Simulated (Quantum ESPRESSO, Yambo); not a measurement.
# What self-consistency adds to GW gaps

Aim: the change of gap from eigenvalue and quasiparticle self-consistency over a set of crystals.

Gaps and energies not marked as measured are computed: Yambo 5.3.0, plane waves, norm-conserving files.

In doubt: a PseudoDojo file used here is known to give poor structures and forces (Quantum ESPRESSO, Yambo), which bears on pressures, cells, forces and phonons.

## (1) Method

Loops that did not settle are left out of this table. Each loop was run until the gap settled to 0.01 to 0.02 eV. evGW0 updates the levels in G alone, evGW those in G and W, QSGW levels and orbitals. Where a scheme ran at other bands or cutoff, its change from its own G0W0 step is added to the G0W0 column.

One of the inputs, for TiO2 (1T monolayer):

```
HF_and_locXC
gw0
dyson
ppa
em1d
rim_cut
rim_w
RandQpts= 3000000
RandGvec= 100 RL
CUTGeo= "slab z"
RandGvecW= 9 RL
EXXRLvcs= 76 Ry
VXCRLvcs= 304 Ry
Chimod= "HARTREE"
% BndsRnXp
 1 | 42 |
%
NGsBlkXp= 5.5 Ry
% LongDrXp
 1 | 1 | 0 |
%
% GbndRnge
 1 | 42 |
%
DysSolver= "n"
ExtendOut
PPAPntXp= 27.21138 eV
% QPkrange
 1 | 12 | 7 | 17 |
%
```

## (2) The crystals

| crystal | space group | atoms | Å³/atom | start | mesh | bands | screening cutoff (eV) |
| --- | --- | --- | --- | --- | --- | --- | --- |
| TiO2 (1T monolayer) | P-3m1 | 3 | a = 2.99 Å | PBE | 9×9×1 | 42 | 74.8 |
| ZrS2 (1T monolayer) | P-3m1 | 3 | a = 3.69 Å | PBE | 6×6×1 | 100 | 108.8 |
| MgF2 (1T monolayer) | P-3m1 | 3 | a = 3.07 Å | PBE | 9×9×1 | 65 | 108.8 |
| SrHfN2 (R-3m) | R-3m | 4 | 14.4 | LDA | 4×4×4 | 76 | 95.2 |
| CdCl2 (1T monolayer) | P-3m1 | 3 | a = 3.90 Å | PBE | 6×6×1 | 110 | 108.8 |
| CdF2 (Fm-3m) | Fm-3m | 3 | 13.0 | PBE | 4×4×4 | 141 | 204.1 |
| CaO (Lime) | Fm-3m | 2 | 13.9 | PBE | 4×4×4 | 124 | 210.9 |
| PdS2 (1T monolayer) | P-3m1 | 3 | a = 3.55 Å | PBE | 6×6×1 | 91 | 108.8 |

## (3) Gaps on the mesh

In eV.

| crystal | start | G0W0 | evGW0 |
| --- | --- | --- | --- |
| TiO2 (1T monolayer) | 2.78 | 5.36 | 6.13 |
| ZrS2 (1T monolayer) | 1.20 | 2.69 | 3.00 |
| MgF2 (1T monolayer) | 7.62 | 12.81 | 13.11 |
| SrHfN2 (R-3m) | 0.24 | 0.80 | 0.89 |
| CdCl2 (1T monolayer) | 3.90 | 6.79 | 7.12 |
| CdF2 (Fm-3m) | 3.12 | 5.34 | 5.63 |
| CaO (Lime) | 3.66 | 5.79 | 6.07 |
| PdS2 (1T monolayer) | 1.50 | 2.60 | 2.82 |

## (4) Differences

| treatment | crystals | mean change from G0W0 (eV) | least | most | mean change (% of the gap) |
| --- | --- | --- | --- | --- | --- |
| evGW0 | 8 | +0.32 | +0.09 | +0.77 | +8 |

## (5) Outcome

| Item | Value |
| --- | --- |
| crystals | 8 |
| against G0W0 | evGW0, +0.32 eV on average |

What this shows: Against G0W0 the mean changes are +0.32 eV (evGW0). With W fixed, the step comes from the poles of G moving away from the gap. Relative to its gap, TiO2 (1T monolayer) responds most to evGW0: +0.77 eV on 5.36 eV. Vertex terms are left out. For CdCl2, CdF2, PdS2, SrHfN2 and ZrS2: the many-body steps are scalar-relativistic: spin-orbit coupling is not in them. For CdCl2 and CdF2: a d shell, filled or nearly so, lies near the gap. One-shot GW converges very slowly in bands there, not always from below, and on a semilocal start the gap tends to come out low; starts rich in exact exchange can overshoot instead. For PdS2: with d states at the gap, one-shot GW leans hard on its start. For PdS2: the runs have no spin polarisation. For a closed low-spin shell that is the natural state; where a d or f shell is open it is a constraint, and the gap is then not the crystal's own.

Wall times in the study that this comes from, which may hold more runs than are used here, on shared hosts:

| program | run | level | formula | atoms | k-mesh | cutoff | bands | hardware | runs | wall time |
| --- | --- | --- | --- | --- | --- | --- | --- | --- | --- | --- |
| Quantum ESPRESSO's pw.x | SCF | PBE | PdS2; MgF2 | 3 | 12×12×1 | 74 Ry to 76 Ry | – | 4 MPI ranks of Arm Neoverse V2 | 2 | 10 to 20 s each |
| Quantum ESPRESSO's pw.x | bands at fixed density | PBE | PdS2; MgF2 | 3 | – | 74 Ry to 76 Ry | – | 4 MPI ranks of Arm Neoverse V2 | 2 | 5.1 to 9.9 s each |
| Quantum ESPRESSO's pw.x | states at fixed density | PBE | PdS2; MgF2 | 3 | 6×6×1 to 9×9×1 | 74 Ry to 76 Ry | 65 to 91 | 4 MPI ranks of Arm Neoverse V2 | 2 | 9.9 to 19 s each |
| Quantum ESPRESSO's pw.x | cell relaxation | PBE | PdS2; MgF2 | 3 | 9×9×1 to 12×12×1 | 76 Ry to 82 Ry | – | 4 MPI ranks of Arm Neoverse V2 | 2 | 87 s to 3.2 min each |
| Quantum ESPRESSO's pw.x | SCF | PBE | various | 2 to 3 | 9×9×1 to 8×8×8 | 58 Ry to 94 Ry | – | 4 MPI ranks of Arm Neoverse V1 | 4 | 4.6 to 36 s each |
| Quantum ESPRESSO's pw.x | bands at fixed density | PBE | various | 2 to 3 | – | 58 Ry to 94 Ry | – | 4 MPI ranks of Arm Neoverse V1 | 4 | 3.2 to 24 s each |
| Quantum ESPRESSO's pw.x | states at fixed density | PBE | various | 2 to 3 | 6×6×1 to 9×9×1 | 58 Ry to 94 Ry | 42 to 124 | 4 MPI ranks of Arm Neoverse V1 | 4 | 4.8 to 60 s each |
| Quantum ESPRESSO's pw.x | SCF | PBE | CdF2 | 3 | 6×6×6 | 94 Ry | – | 4 MPI ranks of Intel Xeon Platinum 8259CL at 2.50GHz (Skylake/Cascade Lake) | 1 | 14 s |
| Quantum ESPRESSO's pw.x | bands at fixed density | PBE | CdF2 | 3 | – | 94 Ry | – | 4 MPI ranks of Intel Xeon Platinum 8259CL at 2.50GHz (Skylake/Cascade Lake) | 1 | 10 s |
| Quantum ESPRESSO's pw.x | states at fixed density | PBE | CdF2 | 3 | 4×4×4 | 94 Ry | 141 | 4 MPI ranks of Intel Xeon Platinum 8259CL at 2.50GHz (Skylake/Cascade Lake) | 1 | 16 s |
| Quantum ESPRESSO's pw.x | SCF | LDA | SrHfN2 | 4 | 8×8×8 | 72 Ry | – | 4 MPI ranks of Arm Neoverse V2 | 1 | 52 s |
| Quantum ESPRESSO's pw.x | bands at fixed density | LDA | SrHfN2 | 4 | – | 72 Ry | – | 4 MPI ranks of Arm Neoverse V2 | 1 | 14 s |
| Quantum ESPRESSO's pw.x | states at fixed density | LDA | SrHfN2 | 4 | 4×4×4 | 72 Ry | 76 | 4 MPI ranks of Arm Neoverse V2 | 1 | 13 s |
| Quantum ESPRESSO's pw.x | cell relaxation | PBE | ZrS2; TiO2 | 3 | 9×9×1 | 66 Ry to 84 Ry | – | 4 MPI ranks of Arm Neoverse V1 | 2 | 2.1 to 4.3 min each |

Each time is that of one step. Some steps read the files of earlier runs, which need not all be listed here.

[Logs are printed without paths, hosts, clocks, repeated set-up lines and the standing remarks that a program may print on its own settings, such as how far it seeks lower states.]

[Left out beforehand: crystals with runaway screening, known faults of the files or negative or very small gaps, and measured values struck by readers.]

[Hosts, paths, dates, database ids (printed as entryN), source tags and the programs' standing remarks are cut or masked in the printed files.]

[This study's Quantum ESPRESSO runs used version 7.5.]
